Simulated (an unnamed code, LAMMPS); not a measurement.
## Site preference of P in place of Si in glassy 63SiO2-7Al2O3-11FeO-7MgO-4CaO-4Na2O-4K2O (mol %) (79 atoms)

Aim: make P in place of Si at several sites of glassy 63SiO2-7Al2O3-11FeO-7MgO-4CaO-4Na2O-4K2O (mol %) (79 atoms), relax each, and compare their energies.

Program: the unnamed code. Level of theory: Kohn-Sham DFT, PBE, PAW (set soft_2), plane waves. Results are calculated unless marked as measured.

### 1. Starting point

The cell holds 79 atoms: 17 Si, 4 Al, 3 Fe, 2 Mg, 1 Ca, 2 Na, 2 K and 48 O. Cell: a = 10.211 Å, b = 10.211 Å, c = 10.211 Å, α = 90.0°, β = 90.0°, γ = 90.0°. 79 atoms (17 Si, 4 Al, 3 Fe, 2 Mg, 1 Ca, 2 Na, 2 K, 48 O) placed at random at 2.6 g/cm³, melted at 3000 K for 20 ps at fixed volume with the Buckingham and Coulomb pair potential of Guillot and Sator (Geochim. Cosmochim. Acta 71, 1249 (2007)) with the boron terms of Wang et al. (J. Non-Cryst. Solids 498, 294 (2018)). Quenched from 3000 K to 300 K at 50 K/ps and fixed volume, held 10 ps at zero pressure, then minimised at fixed cell.

Limits known from the start: The quench rate of 50 K/ps far exceeds what a furnace or splat quench reaches, so expect more defects and frozen-in strain than in a real sample. The starting topology of bonds comes from the classical model, and needn't be the one that DFT or experiment would give. Without a Hubbard term or exact exchange, open shells on Fe are likely too delocalised. Sampling is at Γ alone, for a cell whose shortest periodic width is 10 Å.

### 2. Single point at the start

The forces at the start show how far the geometry lies from a minimum of this functional.

The input, input.yaml:

```yaml
crystal:
  lattice:
    - [10.21078, 0.0, 0.0]
    - [0.0, 10.21078, 0.0]
    - [0.0, 0.0, 10.21078]
  atoms:
    - { symbol: Si, position: [0.33854, 0.26871, 0.80462] }
    - { symbol: Si, position: [0.01453, 0.83849, 0.95143] }
    - { symbol: Si, position: [0.46544, 0.53304, 0.89049] }
    - { symbol: Si, position: [0.0409, 0.344, 0.11554] }
    - { symbol: Si, position: [0.11627, 0.67904, 0.34254] }
    - { symbol: Si, position: [0.28908, 0.17469, 0.06403] }
    - { symbol: Si, position: [0.84369, 0.4273, 0.793] }
    - { symbol: Si, position: [0.52074, 0.3506, 0.38283] }
    - { symbol: Si, position: [0.96094, 0.43611, 0.39214] }
    - { symbol: Si, position: [0.12207, 0.40676, 0.66478] }
    - { symbol: Si, position: [0.89536, 0.58327, 0.04452] }
    - { symbol: Si, position: [0.26594, 0.67609, 0.60687] }
    - { symbol: Si, position: [0.667, 0.8487, 0.56683] }
    - { symbol: Si, position: [0.59659, 0.9238, 0.86285] }
    - { symbol: Si, position: [0.91955, 0.03907, 0.57118] }
    - { symbol: Si, position: [0.62832, 0.54093, 0.61376] }
    - { symbol: Si, position: [0.62717, 0.543, 0.15736] }
    - { symbol: Al, position: [0.75159, 0.23428, 0.45296] }
    - { symbol: Al, position: [0.21305, 0.88812, 0.15247] }
    - { symbol: Al, position: [0.65095, 0.18993, 0.76252] }
    - { symbol: Al, position: [0.31066, 0.81351, 0.88323] }
    - { symbol: Fe, position: [0.4696, 0.7504, 0.35316], spin: -4.0 }
    - { symbol: Fe, position: [0.99853, 0.79292, 0.60964], spin: -4.0 }
    - { symbol: Fe, position: [0.31688, 0.42296, 0.21777], spin: -4.0 }
    - { symbol: Mg, position: [0.49982, 0.78611, 0.06316] }
    - { symbol: Mg, position: [0.88271, 0.13909, 0.89866] }
    - { symbol: Ca, position: [0.6705, 0.25143, 0.06586] }
    - { symbol: Na, position: [0.46678, 0.04899, 0.28854] }
    - { symbol: Na, position: [0.13699, 0.15252, 0.38292] }
    - { symbol: K, position: [0.81011, 0.92508, 0.23087] }
    - { symbol: K, position: [0.34348, 0.03735, 0.56542] }
    - { symbol: O, position: [0.65869, 0.80732, 0.9497] }
    - { symbol: O, position: [0.39849, 0.6628, 0.52277] }
    - { symbol: O, position: [0.54362, 0.44907, 0.25633] }
    - { symbol: O, position: [0.02159, 0.34773, 0.2737] }
    - { symbol: O, position: [0.56704, 0.50369, 0.01252] }
    - { symbol: O, position: [0.44285, 0.92194, 0.91366] }
    - { symbol: O, position: [0.68611, 0.18331, 0.59964] }
    - { symbol: O, position: [0.78488, 0.52545, 0.14657] }
    - { symbol: O, position: [0.06317, 0.97619, 0.5466] }
    - { symbol: O, position: [0.7704, 0.48028, 0.6625] }
    - { symbol: O, position: [0.15114, 0.71041, 0.49749] }
    - { symbol: O, position: [0.88755, 0.13261, 0.44577] }
    - { symbol: O, position: [0.19411, 0.30106, 0.09744] }
    - { symbol: O, position: [0.39239, 0.6683, 0.93449] }
    - { symbol: O, position: [0.91565, 0.11163, 0.71106] }
    - { symbol: O, position: [0.05168, 0.40803, 0.52122] }
    - { symbol: O, position: [0.92296, 0.26247, 0.04885] }
    - { symbol: O, position: [0.28124, 0.78726, 0.71932] }
    - { symbol: O, position: [0.43972, 0.21138, 0.0982] }
    - { symbol: O, position: [0.22972, 0.05679, 0.1508] }
    - { symbol: O, position: [0.94014, 0.73419, 0.04826] }
    - { symbol: O, position: [0.66972, 0.68782, 0.56191] }
    - { symbol: O, position: [0.96084, 0.9837, 0.97831] }
    - { symbol: O, position: [0.81708, 0.91071, 0.56648] }
    - { symbol: O, position: [0.17492, 0.83858, 0.9881] }
    - { symbol: O, position: [0.98202, 0.59074, 0.35354] }
    - { symbol: O, position: [0.54057, 0.54793, 0.75018] }
    - { symbol: O, position: [0.59439, 0.6899, 0.20202] }
    - { symbol: O, position: [0.83771, 0.54239, 0.90208] }
    - { symbol: O, position: [0.36381, 0.40922, 0.88071] }
    - { symbol: O, position: [0.99866, 0.78695, 0.80306] }
    - { symbol: O, position: [0.81224, 0.38861, 0.41164] }
    - { symbol: O, position: [0.22899, 0.58521, 0.28265] }
    - { symbol: O, position: [0.23099, 0.29305, 0.68966] }
    - { symbol: O, position: [0.20661, 0.54339, 0.67521] }
    - { symbol: O, position: [0.10683, 0.8146, 0.26178] }
    - { symbol: O, position: [0.61732, 0.22723, 0.34746] }
    - { symbol: O, position: [0.99903, 0.39725, 0.76748] }
    - { symbol: O, position: [0.36905, 0.30529, 0.37734] }
    - { symbol: O, position: [0.60187, 0.89278, 0.70653] }
    - { symbol: O, position: [0.27703, 0.16172, 0.906] }
    - { symbol: O, position: [0.02699, 0.49487, 0.06551] }
    - { symbol: O, position: [0.36926, 0.83914, 0.19467] }
    - { symbol: O, position: [0.58249, 0.89944, 0.44293] }
    - { symbol: O, position: [0.56217, 0.43424, 0.51292] }
    - { symbol: O, position: [0.66872, 0.06511, 0.88404] }
    - { symbol: O, position: [0.75226, 0.30519, 0.84227] }
    - { symbol: O, position: [0.48425, 0.22267, 0.76478] }
magnetization:
  spin_polarized: true
kpoints:
  mp_grid: { grid: [1, 1, 1] }
hamiltonian:
  xc: pbe
scf:
  occupations: { method: gaussian, width: 0.05 }
  lower_state_search: "off"
output:
  forces: true
```

Started as:

```console
$ dft run input.yaml --threads 4 --pin off --max-ram 8192MiB --backend cpu --events-out ev --progress --plain --runs-dir out
```

Numbers of over 12 decimals in the logs are rounded to 6 here.

Output:

```text
Engine: dft, x86_64-unknown-linux-gnu
Pseudopotentials: kind: paw
Pseudopotential: Si, paw, valence charge 4, recommended cutoff 420 eV (normal), Si.paw
Pseudopotential: Al, paw, valence charge 3, recommended cutoff 420 eV (normal), Al.paw
Pseudopotential: Fe, paw, valence charge 16, recommended cutoff 420 eV (normal), Fe.paw
Pseudopotential: Mg, paw, valence charge 10, recommended cutoff 420 eV (normal), Mg.paw
Pseudopotential: Ca, paw, valence charge 10, recommended cutoff 420 eV (normal), Ca.paw
Pseudopotential: Na, paw, valence charge 9, recommended cutoff 420 eV (normal), Na.paw
Pseudopotential: K, paw, valence charge 9, recommended cutoff 420 eV (normal), K.paw
Pseudopotential: O, paw, valence charge 6, recommended cutoff 420 eV (normal), O.paw
Functional definition: PBE
  parameter kappa = 0.804
  parameter beta = 0.066725
  exchange = pbe_x(kappa = kappa, mu = beta*pi^2/3)
  correlation = pbe_c(beta = beta)
Crystal: 79 atoms, lattice volume = 1064.576 Å³
Basis set: ecut = 420 eV, 20815 PW (Γ), exchange–correlation on 144×144×144 points (8 copies of the dense FFT grid, shifted against one another)
Bands: 326, of which v1, the nominal top of the filled ones, is band 241 counted from 1 (240 counted from 0)
Symmetry: 1 space group operations
Space group: P1 (ITA 1), of the structure as read, at distance tolerance 1.0e-4 Å
Magnetic group: BNS 1.1 (UNI 1), of the structure as read, at distance tolerance 1.0e-4 Å
k-points: 1
Non-local potential: Si, projectors of the file, l = 0: 2, l = 1: 2, l = 2: 2
Non-local potential: Al, projectors of the file, l = 0: 2, l = 1: 2, l = 2: 1
Non-local potential: Fe, projectors of the file, l = 0: 3, l = 1: 2, l = 2: 3, l = 3: 1
Non-local potential: Mg, projectors of the file, l = 0: 3, l = 1: 2, l = 2: 1
Non-local potential: Ca, projectors of the file, l = 0: 3, l = 1: 2, l = 2: 2
Non-local potential: Na, projectors of the file, l = 0: 3, l = 1: 2, l = 2: 1
Non-local potential: K, projectors of the file, l = 0: 3, l = 1: 2, l = 2: 2
Non-local potential: O, projectors of the file, l = 0: 2, l = 1: 2, l = 2: 1
PAW form: soft (Blöchl's): semilocal exchange-correlation on the pseudo side does not see the compensation charge
PAW one-centre angular grid: Si, 110 points (default); XC on 64 Gauss nodes
PAW one-centre angular grid: Al, 110 points (default); XC on 64 Gauss nodes
PAW one-centre angular grid: Fe, 590 points (default); XC on 64 Gauss nodes
PAW one-centre angular grid: Mg, 110 points (default); XC on 64 Gauss nodes
PAW one-centre angular grid: Ca, 110 points (default); XC on 64 Gauss nodes
PAW one-centre angular grid: Na, 110 points (default); XC on 64 Gauss nodes
PAW one-centre angular grid: K, 110 points (default); XC on 64 Gauss nodes
PAW one-centre angular grid: O, 110 points (default); XC on 64 Gauss nodes
Initial density: superposition of atomic densities (chi_scale 0.1, normalization cell, long waves 35 % of neutral atoms (reshape's long-wave potential 1.35 eV rms, cloud 2.69 Å wide))
Starting moments: Σ|m| = 12 μB on 3 of 79 sites
Initial wavefunctions: pseudopotential atomic-orbital guess
Functional: x = pbe(κ = 0.804, μ = 0.219515), c = pbe(β = 0.066725)
SCF iter   1: F=—  HF=-65524.441547 eV  |F-HF|=—  |Δ(HF+E_count)|=         —  Δρ=1.95e-1 (↑1.95e-1 ↓6.42e-2)  dr2=9.97e2  dr2_m=5.78e1  M=-0.033 μB ∫|m|=0.778 μB  β_m=0.30  ethr=3.10e-3  ⟨swp⟩=8.0  Hψ=3182  notcnv=0  defer=95
preconditioner: auto → Resta (q_TF=auto, 2.391 Å⁻¹)  ε∞=3.5  [insulator: Δε(μ)=0.097 eV  Ē_g=14.692 eV  σ=0.050 eV  W_gap=0.83  n_scr=250 (ndim 8)  ℏωp=23.2 eV  f_vac=0.033  D(μ)=16.28/eV (n_scr^D=80)  ε∞_Penn≈3.5]
spin=Collinear: Resta preconditioning applied to the charge; magnetization (m = ρ↑ − ρ↓) channel mixes plain (no charge-response kernel on spin).
SCF iter   2: F=—  HF=-65533.586096 eV  |F-HF|=—  |Δ(HF+E_count)|=    9.14e0  Δρ=2.31e-1 (↑9.73e-2 ↓2.31e-1)  dr2=1.96e3  dr2_m=5.71e1  M=-1.017 μB ∫|m|=1.558 μB  β_m=0.30  ethr=3.10e-3  ⟨swp⟩=9.0  Hψ=2512  notcnv=0  defer=157
preconditioner: auto → Kerker (q_TF=auto, 2.391 Å⁻¹)  [metal: Δε(μ)=0.002 eV  Ē_g=12.401 eV  σ=0.050 eV  W_gap=0.02  n_scr=250 (ndim 8)  ℏωp=20.4 eV  f_vac=0.038  D(μ)=22.69/eV (n_scr^D=146)]
spin=Collinear: Kerker preconditioning applied to the charge; magnetization (m = ρ↑ − ρ↓) channel mixes plain (no charge-response kernel on spin).
SCF iter   3: F=—  HF=-65440.245553 eV  |F-HF|=—  |Δ(HF+E_count)|=    9.33e1  Δρ=6.07e-2 (↑6.07e-2 ↓3.20e-2)  dr2=1.02e2  dr2_m=6.88e0  M=-12.000 μB ∫|m|=12.139 μB  β_m=0.30  ethr=3.10e-3  ⟨swp⟩=3.5  Hψ=1322  notcnv=0  defer=156
Mixer restart at iter 3: flushing history
spin-set hold released at iteration 3 (the charge has settled, or the pull on large starting moments outlasts its swing): the magnetisation degrees of freedom join the quasi-Newton model from the next iteration; the mixer history was flushed
SCF iter   4: F=—  HF=-65439.771972 eV  |F-HF|=—  |Δ(HF+E_count)|=   4.74e-1  Δρ=1.08e-1 (↑1.08e-1 ↓9.25e-2)  dr2=4.11e2  dr2_m=2.89e1  M=-3.950 μB ∫|m|=4.834 μB  β_m=0.14  ethr=3.10e-3  ⟨swp⟩=3.5  Hψ=1269  notcnv=0  defer=150  recentre
SCF iter   5: F=—  HF=-65436.079793 eV  |F-HF|=—  |Δ(HF+E_count)|=    3.69e0  Δρ=5.67e-2 (↑5.67e-2 ↓2.52e-2)  dr2=9.11e1  dr2_m=5.40e0  M=-12.000 μB ∫|m|=12.119 μB  β_m=0.04  ethr=3.10e-3  ⟨swp⟩=3.0  Hψ=1255  notcnv=0  defer=154
SCF iter   6: F=—  HF=-65432.019313 eV  |F-HF|=—  |Δ(HF+E_count)|=    4.06e0  Δρ=3.66e-2 (↑3.66e-2 ↓2.14e-2)  dr2=4.82e1  dr2_m=2.03e0  M=-12.000 μB ∫|m|=12.148 μB  β_m=0.13  ethr=3.10e-3  ⟨swp⟩=2.0  Hψ=771  notcnv=0  defer=149
SCF iter   7: F=—  HF=-65428.377892 eV  |F-HF|=—  |Δ(HF+E_count)|=    3.64e0  Δρ=4.01e-2 (↑4.01e-2 ↓1.90e-2)  dr2=5.79e1  dr2_m=2.28e0  M=-12.000 μB ∫|m|=12.201 μB  β_m=0.21  ethr=3.10e-3  ⟨swp⟩=2.5  Hψ=1401  notcnv=0  defer=151
SCF iter   8: F=—  HF=-65426.995154 eV  |F-HF|=—  |Δ(HF+E_count)|=    1.38e0  Δρ=5.83e-2 (↑5.83e-2 ↓1.46e-2)  dr2=3.71e1  dr2_m=1.07e1  M=-12.000 μB ∫|m|=12.118 μB  β_m=0.61  ethr=3.10e-3  ⟨swp⟩=3.5  Hψ=585  notcnv=0  defer=151
SCF iter   9: F=—  HF=-65426.081338 eV  |F-HF|=—  |Δ(HF+E_count)|=   9.14e-1  Δρ=4.58e-2 (↑4.58e-2 ↓9.97e-3)  dr2=2.57e1  dr2_m=6.62e0  M=-12.000 μB ∫|m|=12.167 μB  β_m=0.80  ethr=3.10e-3  ⟨swp⟩=2.0  Hψ=778  notcnv=0  defer=151
[...]
preconditioner: auto → Resta (q_TF=auto, 2.391 Å⁻¹)  ε∞=3.4  [insulator: Δε(μ)=0.203 eV  Ē_g=14.947 eV  σ=0.050 eV  W_gap=1.00  n_scr=250 (ndim 8)  ℏωp=23.3 eV  f_vac=0.129  D(μ)=0.37/eV (n_scr^D=0)  ε∞_Penn≈3.4]
spin=Collinear: Resta preconditioning applied to the charge; magnetization (m = ρ↑ − ρ↓) channel mixes plain (no charge-response kernel on spin).
[...]
SCF iter  36: F=—  HF=-65424.976687 eV  |F-HF|=—  |Δ(HF+E_count)|=   8.63e-5  Δρ=1.30e-4 (↑1.30e-4 ↓2.72e-5)  dr2=2.11e-4  dr2_m=3.39e-5  M=-12.000 μB ∫|m|=12.151 μB  β_m=0.73  ethr=2.89e-7  ⟨swp⟩=2.0  Hψ=524  notcnv=0  defer=145
SCF iter  37: F=—  HF=-65424.976812 eV  |F-HF|=—  |Δ(HF+E_count)|=   1.25e-4  Δρ=8.62e-5 (↑8.62e-5 ↓2.79e-5)  dr2=5.48e-5  dr2_m=1.56e-5  M=-12.000 μB ∫|m|=12.151 μB  β_m=0.86  ethr=4.39e-8  ⟨swp⟩=2.0  Hψ=986  notcnv=0  defer=145
SCF iter  38: F=—  HF=-65424.979042 eV  |F-HF|=—  |Δ(HF+E_count)|=   2.23e-3  Δρ=7.31e-5 (↑7.31e-5 ↓2.23e-5)  dr2=6.81e-5  dr2_m=1.11e-5  M=-12.000 μB ∫|m|=12.151 μB  β_m=0.93  ethr=1.14e-8  ⟨swp⟩=3.0  Hψ=1009  notcnv=0  defer=145
SCF iter  39: F=—  HF=-65424.979082 eV  |F-HF|=—  |Δ(HF+E_count)|=   4.04e-5  Δρ=1.06e-4 (↑1.06e-4 ↓3.98e-5)  dr2=2.01e-4  dr2_m=1.55e-5  M=-12.000 μB ∫|m|=12.150 μB  β_m=0.66  ethr=1.14e-8  ⟨swp⟩=2.0  Hψ=987  notcnv=0  defer=145  recentre
SCF iter  40: F=—  HF=-65424.979075 eV  |F-HF|=—  |Δ(HF+E_count)|=   7.35e-6  Δρ=5.38e-5 (↑5.38e-5 ↓1.01e-5)  dr2=4.29e-5  dr2_m=5.70e-6  M=-12.000 μB ∫|m|=12.150 μB  β_m=0.64  ethr=1.14e-8  ⟨swp⟩=3.0  Hψ=989  notcnv=0  defer=145
SCF iter  41: F=—  HF=-65424.979080 eV  |F-HF|=—  |Δ(HF+E_count)|=   5.59e-6  Δρ=3.70e-5 (↑3.70e-5 ↓8.49e-6)  dr2=2.18e-5  dr2_m=2.62e-6  M=-12.000 μB ∫|m|=12.150 μB  β_m=0.55  ethr=8.90e-9  ⟨swp⟩=2.0  Hψ=986  notcnv=0  defer=145
SCF iter  42: F=—  HF=-65424.979080 eV  |F-HF|=—  |Δ(HF+E_count)|=   3.11e-8  Δρ=1.60e-5 (↑1.60e-5 ↓5.92e-6)  dr2=4.32e-6  dr2_m=4.07e-7  M=-12.000 μB ∫|m|=12.150 μB  β_m=0.50  ethr=4.52e-9  ⟨swp⟩=2.0  Hψ=986  notcnv=0  defer=145
SCF iter  43: F=—  HF=-65424.979080 eV  |F-HF|=—  |Δ(HF+E_count)|=   5.38e-8  Δρ=5.18e-6 (↑5.18e-6 ↓1.95e-6)  dr2=2.53e-7  dr2_m=5.79e-8  M=-12.000 μB ∫|m|=12.150 μB  β_m=0.55  ethr=8.96e-10  ⟨swp⟩=2.0  Hψ=986  notcnv=0  defer=145
SCF iter  44: F=—  HF=-65424.979080 eV  |F-HF|=—  |Δ(HF+E_count)|=   5.82e-8  Δρ=3.31e-6 (↑3.31e-6 ↓1.12e-6)  dr2=1.24e-7  dr2_m=2.36e-8  M=-12.000 μB ∫|m|=12.150 μB  β_m=0.65  ethr=5.24e-11  ⟨swp⟩=2.0  Hψ=989  notcnv=0  defer=145
SCF iter  45: F=-65424.979080 eV  HF=-65424.979080 eV  |F-HF|=3.13e-9  |Δ(HF+E_count)|=   2.97e-8  Δρ=1.23e-6 (↑1.23e-6 ↓4.29e-7)  dr2=1.31e-8  dr2_m=3.49e-9  M=-12.000 μB ∫|m|=12.150 μB  ethr=2.07e-11  ⟨swp⟩=3.5  Hψ=1643  notcnv=0
SCF 1 converged in 45 iterations: F = -65424.979080 eV  dr2 = 1.31e-8
  greatest PAW one-centre occupation: 1.005 electrons in one spin orbital (limit 2), on the Fe atom at site 23 (counted from 0), in its partial waves of l = 1
SCF converged after 45 iterations
Magnetization: -12.0000 μB (235.0000 up, 247.0000 down)
Absolute magnetization: 12.1505 μB (∫|ρ↑−ρ↓|, with the PAW one-centre terms)
Spin contamination: 0.0358 ħ² per cell (⟨S²⟩ above its minimum at these occupations)
Per-site moments (μB) at R_I (Å): [(-1.4976089678783004e-5, 0.665145), (-0.00297244, 0.661840), (-1.6993101143236735e-5, 0.673294), (-0.000422536, 0.666028), (-0.00336523, [...]
Free energy (F): -65424.979080 eV
Harris-Foulkes:  -65424.979080 eV  (|F-HF|=3.13e-9)
Internal energy: -65424.977662 eV  (E = F + TS)
E sigma→0 (E₀):  -65424.978371 eV
Entropy (-TS):   -0.001419 eV (-0.018 meV/atom)
Fermi energy:    6.293637 eV
--- Per-component energies (eV) ---
  E_band       = -3991.989764
  E_kinetic    = 11602.990497
  E_local      = -42782.497447  (includes V_loc(G=0)·N_el)
  E_nonlocal   = 3957.278693
  E_hartree    = 16408.365864
  E_xc         = -5560.298451
  E_vxc        = -6592.987120  (∫ρ·V_xc dr)
  E_paw        = -25862.228305  (= ΣΔE_a)
  E_vpaw       = -2993.630316  (= ΣTr[D̂ρ^β])
  E_aug_tail   = 0.124363  (compensation charges beyond the density's cutoff)
  E_ewald      = -23188.712875
  E_smearing   = -0.001419  (= −TS)
  E_closure    = -0.000000  (closes the sum)
  Σ components = -65424.979080   (vs F -65424.979080, Δ=0.00e0)
--- Forces (eV/Å), atoms counted from 1 ---
  atom   1  Si     1.85458191     0.81242925     1.07455605
  atom   2  Si    -2.01186931     1.21619339    -2.48715363
  atom   3  Si    -0.32418128     0.16007190    -1.03433374
  atom   4  Si    -2.12138810     0.55836557    -0.17578202
  atom   5  Si     1.35729041    -1.33757839    -0.94123963
  atom   6  Si     1.59847574    -0.42036407    -0.29752071
  atom   7  Si    -0.13621143     1.42042465    -0.49077949
  atom   8  Si    -0.52296202     0.03777296     0.63924108
  atom   9  Si    -0.46669598    -0.10712572     0.42812004
  atom  10  Si    -0.63260946     1.59345749    -0.61092399
  atom  11  Si     0.76268171    -0.86626298    -1.46665616
  atom  12  Si     1.41334547    -0.49871114    -0.09066030
  atom  13  Si    -0.47422184     0.21387211     0.55437145
  atom  14  Si     0.79374920    -2.45292093     0.32682867
[...]
atom  78  O      0.19083259    -0.71161111     1.55952258
  atom  79  O     -1.36697265    -0.21709364    -0.32949751
  max |Σ_I F_I| component: 5.50e-5 eV/Å
```

Wall time 56 s (4 threads of Intel Xeon Platinum 8259CL at 2.50GHz (Skylake/Cascade Lake), shared host); peak memory 2.3 GiB.

The column dr2 measures how far the density is from self-consistency, as an energy; F and HF (Harris–Foulkes) agree once it is small.

The r.m.s. force at the start is 0.80 eV/Å.

(Continued in part 2 of 4.)

[Logs are printed without paths, hosts, clocks, repeated set-up lines and the standing remarks that a program may print on its own settings, such as how far it seeks lower states.]

[Hosts, paths, dates, database ids (printed as entryN), source tags and the programs' standing remarks are cut or masked in the printed files.]
